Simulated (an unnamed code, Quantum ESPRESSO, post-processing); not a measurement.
# 1T-CdI2, 1 layer: response to a perpendicular field, part 5 of 6

Aim: how 1T-CdI2, 1 layer screens a field along its normal, and what the field does to its bands.

Quantum ESPRESSO 7.5; plane-wave DFT, vdW-DF-cx, GBRV ultrasoft pseudopotentials made under PBE; geometry and cross-check by the unnamed code with PAW datasets.

So far. Step 11 (SCF with pw.x: field -0.2 V/Å): The dipole goes from -0.0000 to -0.0974 e Å, 0.4868 e Å per V/Å. Step 12 (Potential by pp.x): The slope in the vacuum is -0.200 eV/Å for an applied -0.20 V/Å, as it should be.

### Step 13. Band structure: field -0.2 V/Å

f3.bands.in reads:

```
&control
  prefix = 'f3.bands'
  outdir = './out'
  pseudo_dir = './pseudo'
  calculation = 'bands'
  tefield = .true.
  dipfield = .true.
/
&system
  ibrav = 0
  nat = 3
  ntyp = 2
  ecutwfc = 40
  ecutrho = 200
  input_dft = 'vdw-df-cx'
  occupations = 'smearing'
  smearing = 'fd'
  degauss = 0.004
  edir = 3
  emaxpos = 0.97
  eopreg = 0.04
  eamp = -0.00388938
  nbnd = 19
/
&electrons
  conv_thr = 1e-07
  mixing_beta = 0.4
  electron_maxstep = 120
  mixing_mode = 'local-TF'
/
ATOMIC_SPECIES
  I   126.9045  i_pbe_v1.uspp.F.UPF
  Cd  112.4140  cd_pbe_v1.uspp.F.UPF
CELL_PARAMETERS angstrom
  4.33318549760080 0.00000000000000 0.00000000000000
  -2.16659274880040 3.75264872023261 -0.00000000000000
  0.00000000000000 -0.00000000000000 19.42293265830000
ATOMIC_POSITIONS crystal
  I   0.666666666667 0.333333333333 0.411595321629
  Cd  0.000000000000 -0.000000000000 0.500000256538
  I   0.333333333333 0.666666666667 0.588404421833
K_POINTS crystal_b
4
  0.0000000000 0.0000000000 0.0000000000 14
  0.5000000000 0.0000000000 0.0000000000 14
  0.3333333333 0.3333333333 0.0000000000 14
  0.0000000000 0.0000000000 0.0000000000 1
```

Launch:

```
cp -r out/f3.save out/f3.bands.save
cp out/f3.xml out/f3.bands.xml
OMP_NUM_THREADS=1 mpirun -n 4 pw.x -nk 4 -in f3.bands.in > f3.bands.out
```

Numbers of over 12 decimals in the logs are rounded to 6 here.

The log of the run:

```text
[banner, memory and clock lines left out]
Program PWSCF v.7.5 starts
[citation notice left out]

[...]
bravais-lattice index     =            0
     lattice parameter (alat)  =       8.1885  a.u.
     unit-cell volume          =    2131.3590 (a.u.)^3
     number of atoms/cell      =            3
     number of atomic types    =            2
     number of electrons       =        26.00
     number of Kohn-Sham states=           19
     kinetic-energy cutoff     =      40.0000  Ry
     charge density cutoff     =     200.0000  Ry
     Exchange-correlation= VDW-DF-CX
                           (   1   4  27   0   1   0   0)

[...]
PseudoPot. # 1 for I  read from file:
     ./pseudo/i_pbe_v1.uspp.F.UPF
     Pseudo is Ultrasoft + core correction, Zval =  7.0
     Generated by new atomic code, or converted to UPF format
     Using radial grid of  893 points,  6 beta functions with:
                l(1) =   0
                l(2) =   0
                l(3) =   1
                l(4) =   1
                l(5) =   2
                l(6) =   2
     Q(r) pseudized with  8 coefficients,  rinner =    1.500   1.500   1.500
                                                       1.500   1.500

     PseudoPot. # 2 for Cd read from file:
     ./pseudo/cd_pbe_v1.uspp.F.UPF
     Pseudo is Ultrasoft + core correction, Zval = 12.0
     Generated by new atomic code, or converted to UPF format
     Using radial grid of  889 points,  6 beta functions with:
                l(1) =   0
                l(2) =   0
                l(3) =   1
                l(4) =   1
                l(5) =   2
                l(6) =   2
     Q(r) pseudized with  6 coefficients,  rinner =    1.000   1.000   1.000
                                                       1.000   1.000

     atomic species   valence    mass     pseudopotential
     I                 7.00   126.90450     I ( 1.00)
     Cd               12.00   112.41400     Cd( 1.00)

     No symmetry found

[...]
number of k points=    43  Fermi-Dirac smearing, width (Ry)=  0.0040
[...]
Dense  grid:   101877 G-vectors     FFT dimensions: (  40,  40, 180)

     Smooth grid:    72951 G-vectors     FFT dimensions: (  36,  36, 150)

     Check: negative core charge=   -0.000002

     The potential is recalculated from file :
     ./out/f3.bands.save/charge-density

     negative rho (up, down):  2.105E-02 0.000E+00

     %%%%%%%%%%%%%%%%%%%%%%%%%%%%%%%%%%%%%%%%%%%%%%%%%%%%%%%%%%%%%%%%%%%%%%%%
     %                                                                      %
     % You are using vdW-DF, which was implemented by the Thonhauser group. %
     % possible and the two reviews that describe the various versions:     %
     %                                                                      %
     %                                                                      %
     % If you are calculating stress with vdW-DF, please also cite:         %
     %                                                                      %
     %                                                                      %
     %%%%%%%%%%%%%%%%%%%%%%%%%%%%%%%%%%%%%%%%%%%%%%%%%%%%%%%%%%%%%%%%%%%%%%%%

     %%%%%%%%%%%%%%%%%%%%%%%%%%%%%%%%%%%%%%%%%%%%%%%%%%%%%%%%%%%%%%%%%%%%%%%%
     %                                                                      %
     %  vdW-DF NEWS:                                                        %
     %                                                                      %
     %  * vdW-DF3 is now available. DOI: 10.1021/acs.jctc.0c00471           %
     %    use with input_dft = 'vdW-DF3-opt1' or 'vdW-DF3-opt2'             %
     %                                                                      %
     %  * Unscreened and range-separated hybrid vdW-DF-cx functionals       %
     %    DOI: 10.1063/1.4986522 and 10.1088/1361-648X/ac2ad2               %
     %    use with input_dft = 'vdW-DF-cx0'    and 'vdW-DF-ahcx'            %
     %  * Unscreened and range-separated hybrid vdW-DF2-b86r functionals    %
     %    DOI: 10.1063/1.4986522 and DOI: 10.1103/PhysRevX.12.041003        %
     %    use with input_dft = 'vdW-DF2-br0' and 'vdW-DF2-ahbr'             %
     %                                                                      %
     %%%%%%%%%%%%%%%%%%%%%%%%%%%%%%%%%%%%%%%%%%%%%%%%%%%%%%%%%%%%%%%%%%%%%%%%

     Adding external electric field

     Computed dipole along edir(3) :
        Dipole               -0.1840 Ry au,         -0.4676 Debye
        Dipole field         -0.0011 Ry au,

        E field amplitude [Ha a.u.]: -3.8894E-03
        Potential amp.       -0.1977 Ry
        Total length         35.2359 bohr

     Starting wfcs are   17 randomized atomic wfcs +    2 random wfcs

     Band Structure Calculation
     Davidson diagonalization with overlap

     ethr =  3.85E-10,  avg # of iterations = 59.8

     End of band structure calculation

          k = 0.0000 0.0000 0.0000 (  9127 PWs)   bands (ev):

   -14.8030 -14.3353 -10.4341 -10.4341 -10.3245 -10.2608 -10.2608  -6.1167
    -3.7204  -3.3102  -3.3102  -3.0361  -3.0361  -0.3344   1.3719   1.5350
     2.5592   2.9441   3.2188

          k = 0.0357 0.0206 0.0000 (  9121 PWs)   bands (ev):

   -14.7977 -14.3340 -10.4332 -10.4315 -10.3234 -10.2611 -10.2607  -6.1158
    -3.7164  -3.3667  -3.3297  -3.0697  -3.0329  -0.2947   1.3904   1.5814
     2.5703   2.8927   3.2396

[...]
```

Read from the output:

* valence top, on the run's zero: -3.026 eV
* gap by band count: 2.431 eV

Band numbers count within the set of bands kept for display. Electronic bands along the path, in eV, zero at the highest filled level of the SCF mesh; v1 is the highest filled band, c1 the lowest empty one:

```tsv
point	v4	v3	v2	v1	c1	c2	c3	c4
Γ	-0.27	-0.27	0.00	0.00	2.70	4.41	4.57	5.60
halfway	-1.04	-0.83	-0.48	-0.05	3.11	4.90	5.34	6.08
M	-1.33	-1.24	-0.36	-0.16	2.44	5.18	6.31	6.49
halfway	-1.72	-1.41	-0.47	-0.34	2.83	5.85	6.33	6.66
K	-2.11	-1.80	-0.49	-0.45	3.05	6.18	6.21	7.46
halfway	-1.53	-0.77	-0.48	-0.27	3.22	5.16	5.82	5.95
Γ	-0.27	-0.27	0.00	0.00	2.70	4.41	4.57	5.60
```

Upper empty bands that drop with the field can be states of the vacuum, held by the sawtooth; they depend on the cell's width.

Along this path the valence top lies between Γ and M and the conduction bottom at M.

### Step 14. Density by pp.x

The density shows how far the electrons spill into the vacuum.

f0.rho.in reads:

```
&inputpp
  prefix = 'f0'
  outdir = './out'
  filplot = 'f0.rho.dat'
  plot_num = 0
/
```

Launch:

```
OMP_NUM_THREADS=1 mpirun -n 4 pp.x -in f0.rho.in > f0.rho.out
```

The log of the run:

```text
[banner, memory and clock lines left out]
Program POST-PROC v.7.5 starts

          URL

     ./out/f0.save/

     IMPORTANT: XC functional enforced from input :
     Exchange-correlation= VDW-DF-CX
                           (   1   4  27   0   1   0   0)
     Any further DFT definition will be discarded
     Please, verify this is what you really want

     Check: negative core charge=   -0.000002

     negative rho (up, down):  2.105E-02 0.000E+00

     %%%%%%%%%%%%%%%%%%%%%%%%%%%%%%%%%%%%%%%%%%%%%%%%%%%%%%%%%%%%%%%%%%%%%%%%
     %                                                                      %
     % You are using vdW-DF, which was implemented by the Thonhauser group. %
     % possible and the two reviews that describe the various versions:     %
     %                                                                      %
     %                                                                      %
     % If you are calculating stress with vdW-DF, please also cite:         %
     %                                                                      %
     %                                                                      %
     %%%%%%%%%%%%%%%%%%%%%%%%%%%%%%%%%%%%%%%%%%%%%%%%%%%%%%%%%%%%%%%%%%%%%%%%

     %%%%%%%%%%%%%%%%%%%%%%%%%%%%%%%%%%%%%%%%%%%%%%%%%%%%%%%%%%%%%%%%%%%%%%%%
     %                                                                      %
     %  vdW-DF NEWS:                                                        %
     %                                                                      %
     %  * vdW-DF3 is now available. DOI: 10.1021/acs.jctc.0c00471           %
     %    use with input_dft = 'vdW-DF3-opt1' or 'vdW-DF3-opt2'             %
     %                                                                      %
     %  * Unscreened and range-separated hybrid vdW-DF-cx functionals       %
     %    DOI: 10.1063/1.4986522 and 10.1088/1361-648X/ac2ad2               %
     %    use with input_dft = 'vdW-DF-cx0'    and 'vdW-DF-ahcx'            %
     %  * Unscreened and range-separated hybrid vdW-DF2-b86r functionals    %
     %    DOI: 10.1063/1.4986522 and DOI: 10.1103/PhysRevX.12.041003        %
     %    use with input_dft = 'vdW-DF2-br0' and 'vdW-DF2-ahbr'             %
     %                                                                      %
     %%%%%%%%%%%%%%%%%%%%%%%%%%%%%%%%%%%%%%%%%%%%%%%%%%%%%%%%%%%%%%%%%%%%%%%%

     Adding external electric field

     Computed dipole along edir(3) :
        Dipole               -0.0000 Ry au,         -0.0000 Debye
        Dipole field         -0.0000 Ry au,

        Potential amp.        0.0000 Ry
        Total length         35.2359 bohr

     Calling punch_plot, plot_num =   0
     Writing data to file  f0.rho.dat
     Message from routine chdens:
     namelist plot not found or invalid, exiting

Note: The following floating-point exceptions are signalling: IEEE_UNDERFLOW_FLAG
Note: The following floating-point exceptions are signalling: IEEE_UNDERFLOW_FLAG
Note: The following floating-point exceptions are signalling: IEEE_UNDERFLOW_FLAG
Note: The following floating-point exceptions are signalling: IEEE_UNDERFLOW_FLAG
```

Numbers from this step:

* electrons by integration: 26.00 e

Mean over planes. The valence density, planar mean by z:

z (Å), valence density, planar mean (e/Å³) and a bar:
```
      4.0      0.000 
      4.5      0.000 
      5.0      0.000 
      5.5      0.002 
      6.0      0.007 
      6.5      0.029 #
      7.0      0.105 #####
      7.5      0.187 #########
      8.0      0.234 ############
      8.5      0.226 ###########
      9.0      0.271 #############
      9.5      0.605 ##############################
     10.0      0.570 ############################
     10.5      0.251 ############
     11.0      0.221 ###########
     11.5      0.228 ###########
     12.0      0.184 #########
     12.5      0.088 ####
     13.0      0.023 #
     13.5      0.005 
     14.0      0.001 
     14.5      0.000 
     15.0      0.000 
     15.5      0.000
```

Valence density in the ca plane at fractional y = 0.333, with atoms of I within 0.2 Å of it. It is the smooth field of the valence electrons, not physical close to the nuclei.

Ten steps, logarithmic in the rise over the least value, from '0' (0.0 e/Å³) to '9' (1.6 e/Å³), each cell a mean:
```
00000000000000013466766543334443210000000000
00000000000000124677777643222222100000000000
00000000000000135777867643211111000000000000
00000000000000135778967653111111000000000000
00000000000000135776677643212211100000000000
00000000000000124677777543223332110000000000
00000000000000012456665443444443210000000000
00000000000000001234444444555554321000000000
00000000000000000122333455566665421000000000
00000000000000000122333455556665321000000000
00000000000000001234444444455554321000000000
```
Columns run along c (16.0 Å, from fractional 0.04 to 0.87 of the cell), rows up along a (4.3 Å). Atoms in or near the plane, at fractional coordinates: I at (0.41, 0.67).

The density integrates to 26.000 electrons, as the 26 of the input ask.

### Step 15. Valence density

f2.rho.in reads:

```
&inputpp
  prefix = 'f2'
  outdir = './out'
  filplot = 'f2.rho.dat'
  plot_num = 0
/
```

Launch:

```
OMP_NUM_THREADS=1 mpirun -n 4 pp.x -in f2.rho.in > f2.rho.out
```

### Step 16. Charge moved by a field of 0.2 V/Å

This step gave:

- largest charge moved across a plane: 0.001044 e/Å²
- dipole step: -1.083 eV

Planar mean against z:

```tsv
z (Å)	planar mean (e/Å³)
1.5	3.6e-8
2.0	1.0e-7
2.5	2.9e-7
3.0	8.2e-7
3.5	2.3e-6
4.0	6.4e-6
4.5	1.8e-5
5.0	4.7e-5
5.5	1.1e-4
6.0	2.7e-4
6.5	5.4e-4
7.0	6.3e-4
7.5	2.9e-4
8.0	1.6e-4
8.5	-7.4e-6
9.0	-2.1e-4
9.5	-1.6e-4
10.0	1.8e-4
10.5	2.0e-4
11.0	-2.0e-5
11.5	-2.0e-4
12.0	-3.4e-4
12.5	-6.7e-4
13.0	-4.9e-4
13.5	-2.2e-4
14.0	-9.2e-5
14.5	-3.5e-5
15.0	-1.2e-5
15.5	-4.2e-6
16.0	-1.4e-6
16.5	-4.5e-7
17.0	-1.4e-7
17.5	-4.6e-8
```

Table of running integral, electrons below z by z:

```tsv
z (Å)	running integral, electrons below z (e/Å²)
2.0	5.3e-8
2.5	1.5e-7
3.0	4.4e-7
3.5	1.2e-6
4.0	3.5e-6
4.5	9.7e-6
5.0	2.6e-5
5.5	6.8e-5
6.0	1.7e-4
6.5	3.8e-4
7.0	7.0e-4
7.5	9.1e-4
8.0	0.00102
8.5	0.00104
9.0	9.7e-4
9.5	8.8e-4
10.0	9.1e-4
10.5	0.00101
11.0	0.00104
11.5	9.8e-4
12.0	8.4e-4
12.5	5.6e-4
13.0	2.7e-4
13.5	1.1e-4
14.0	4.2e-5
14.5	1.5e-5
15.0	5.0e-6
15.5	1.7e-6
16.0	5.4e-7
16.5	1.7e-7
17.0	5.3e-8
```

### Step 17. Polarisability from the dipole between 0 and 0.1 V/A

Read from the output:

* change of slope in the vacuum: 0.09999 eV/Å
* polarisability a cell: 7.010 Å³
* sheet polarisability 4πα/A: 5.417 Å

The change of the potential energy, second field less first by z:

```tsv
z (Å)	change of the potential energy, second field less first (eV)
0	-0.349
1	-0.600
2	-0.500
3	-0.400
4	-0.300
5	-0.201
6	-0.107
7	-0.0399
8	-0.0190
9	-0.0120
10	0.00579
11	0.0161
12	0.0273
13	0.0735
14	0.161
15	0.259
16	0.359
17	0.459
18	0.559
19	0.371
```

### Step 18. Dipole against field

Dipole along the normal, dipole moment against applied field:

```tsv
applied field (V/Å)	dipole along the normal, dipole moment (e·Å)
-0.200	-0.0974
0.000	0
0.100	0.0487
0.200	0.0974
```

### Step 19. The same in the unnamed code: field 0.1 V/Å

As a check, the same structure is run in the unnamed code.

Level of this step: plane-wave DFT, PBE, unnamed-code PAW (unnamed code).

input.yaml reads:

```yaml
crystal:
  lattice:
    - [4.3331854976, 0.0, 0.0]
    - [-2.1665927488, 3.7526487202, 0.0]
    - [0.0, 0.0, 19.4229326583]
  atoms:
    - { symbol: I, position: [0.6666666667, 0.3333333333, 0.4115953216] }
    - { symbol: Cd, position: [0.0, 0.0, 0.5000002565] }
    - { symbol: I, position: [0.3333333333, 0.6666666667, 0.5884044218] }
kpoints:
  mp_grid: { grid: [6, 6, 1] }
hamiltonian:
  xc: pbe
scf:
  occupations: { method: fermi_dirac, width: 0.054 }
  convergence: { dr2_threshold: 1.0e-09 }
efield:
  axis: 3
  dipole_correction: true
  ramp_position: 0.97
  ramp_width: 0.04
  amplitude: 0.1
output:
  write_potential: true
  write_density: true
  volumetric_format: npy
```

Launch:

```
dft run input.yaml --threads 4 --pin off --max-ram 8192MiB --backend cpu --events-out ev --progress --plain --runs-dir out
```

The log of the run:

```text
[...]
Crystal: 3 atoms, lattice volume = 315.835 Å³
Basis set: ecut = 420 eV, 6191 PW (Γ)
Bands: 33, of which v1, the nominal top of the filled ones, is band 27 counted from 1 (26 counted from 0)
Symmetry: 6 space group operations
k-points: 7 of 36 (time reversal used)
[...]
SCF iter  10: F=-23282.041071 eV  HF=-23282.041071 eV  |F-HF|=4.07e-10  |Δ(HF+E_count)|=   6.64e-9  Δρ=3.43e-7  dr2=3.81e-10  ethr=1.85e-12  p=0.048 e·Å  D=2.78e-2 V/Å  ΔV_dip=-0.54 eV  dr2_dipole=2.60e-13  V_vac-E_F(+/−)=5.72/4.47 eV  ⟨swp⟩=10.3  Hψ=803  notcnv=0
SCF 1 converged in 10 iterations: F = -23282.041071 eV  dr2 = 3.81e-10
[...]
WARN: The output density's exchange-correlation potential varies sharply where the density is thin. Do not read a vacuum level from v_tot or v_xc, or from such a field of the output density. On a cell that repeats whose density bears no net charge and no dipole along the vacuum's axis use v_es (v_loc + v_h of the components); under efield.dipole_correction with no amplitude use v_es + v_field, which holds any externa [...]
SCF converged after 10 iterations
Free energy (F): -23282.041071 eV
[...]
Internal energy: -23282.041071 eV  (E = F + TS)
E sigma→0 (E₀):  -23282.041071 eV
Fermi energy:    -0.896396 eV
Dipole field:    D = 0.027757 V/Å  (p = 0.048447 e·Å, saw-weighted, corrected)
Work function:   not extracted (applied field tilts the vacuum); planar V_es + V_field profile in the machine report
[...]
--- Band table (eV; the first three rows and the last of 7) ---
  k-point 0: bands = [... 23 lower, -2.4323, -2.4323, -2.1804, -2.1804, 0.6140, 2.3594, 3.6049, 4.0980, ... 2 higher]
  k-point 1: bands = [... 23 lower, -2.7924, -2.7472, -2.7337, -2.1774, 1.0752, 2.9719, 3.6038, 3.9975, ... 2 higher]
  k-point 2: bands = [... 23 lower, -3.4532, -3.2063, -2.5768, -2.2768, 0.6965, 3.0656, 4.1287, 4.7224, ... 2 higher]
  k-point 6: bands = [... 23 lower, -4.2839, -3.9718, -2.6625, -2.6427, 0.9418, 4.0604, 4.0756, 5.4117, ... 2 higher]
```

The job ended after 2.5 s (4 threads; peak memory 0.56 GiB).

Numbers from this step:

| Quantity | Value |
| --- | --- |
| free energy | -23282.0411 eV |
| Fermi energy | -0.8964 eV |
| gap by band count | 2.502 eV |
| dipole along the normal | 0.04845 e·Å |

At 0.1 V/Å the unnamed code's dipole is 0.0484 e Å against 0.0487 from pw.x, under another functional.

### Step 20. Cross-check with the unnamed code: field -0.1 V/Å

input.yaml is the input of step 19 with these lines changed:

```diff
@@ -21,3 +21,3 @@
   ramp_width: 0.04
-  amplitude: 0.1
+  amplitude: -0.1
 output:
```

The log of the run:

```text
[...]
Crystal: 3 atoms, lattice volume = 315.835 Å³
Basis set: ecut = 420 eV, 6191 PW (Γ)
Bands: 33, of which v1, the nominal top of the filled ones, is band 27 counted from 1 (26 counted from 0)
Symmetry: 6 space group operations
k-points: 7 of 36 (time reversal used)
[...]
k-point 0: bands = [... 23 lower, -2.4604, -2.4604, -2.2084, -2.2084, 0.5859, 2.3313, 3.5893, 4.0784, ... 2 higher]
  k-point 1: bands = [... 23 lower, -2.8204, -2.7753, -2.7618, -2.2055, 1.0472, 2.9440, 3.5781, 3.9741, ... 2 higher]
  k-point 2: bands = [... 23 lower, -3.4812, -3.2343, -2.6048, -2.3049, 0.6684, 3.0375, 4.1008, 4.7025, ... 2 higher]
  k-point 6: bands = [... 23 lower, -4.3120, -3.9999, -2.6906, -2.6708, 0.9137, 4.0324, 4.0476, 5.3837, ... 2 higher]
[key lines of the parts left out:]
SCF converged after 10 iterations
Free energy (F): -23282.041071 eV
Fermi energy:    -0.924457 eV
Dipole field:    D = -0.027759 V/Å  (p = -0.048452 e·Å, saw-weighted, corrected)
```

Wall time 2.4 s (4 threads); peak memory 0.56 GiB; 8.9 s of CPU time.

Read from the output:

| Item | Value |
| --- | --- |
| Fermi energy | -0.9245 eV |
| dipole along the normal | -0.04845 e·Å |

### Step 21. Dipole against field, the unnamed code

Table of dipole along the normal, dipole moment by applied field:

```tsv
applied field (V/Å)	dipole along the normal, dipole moment (e·Å)
-0.1000	-0.0485
0.0000	1.5e-5
0.1000	0.0484
```

(Part 5 of 6 ends here.)

[Logs are printed without paths, hosts, clocks, repeated set-up lines and the standing remarks that a program may print on its own settings, such as how far it seeks lower states.]

[Hosts, paths, dates, database ids (printed as entryN), source tags and the programs' standing remarks are cut or masked in the printed files.]

[Maps of the electrostatic potential energy from the unnamed code leave out the sawtooth potential of an applied field or a dipole correction, so their vacuum need not be flat; planar profiles and work functions include it.]
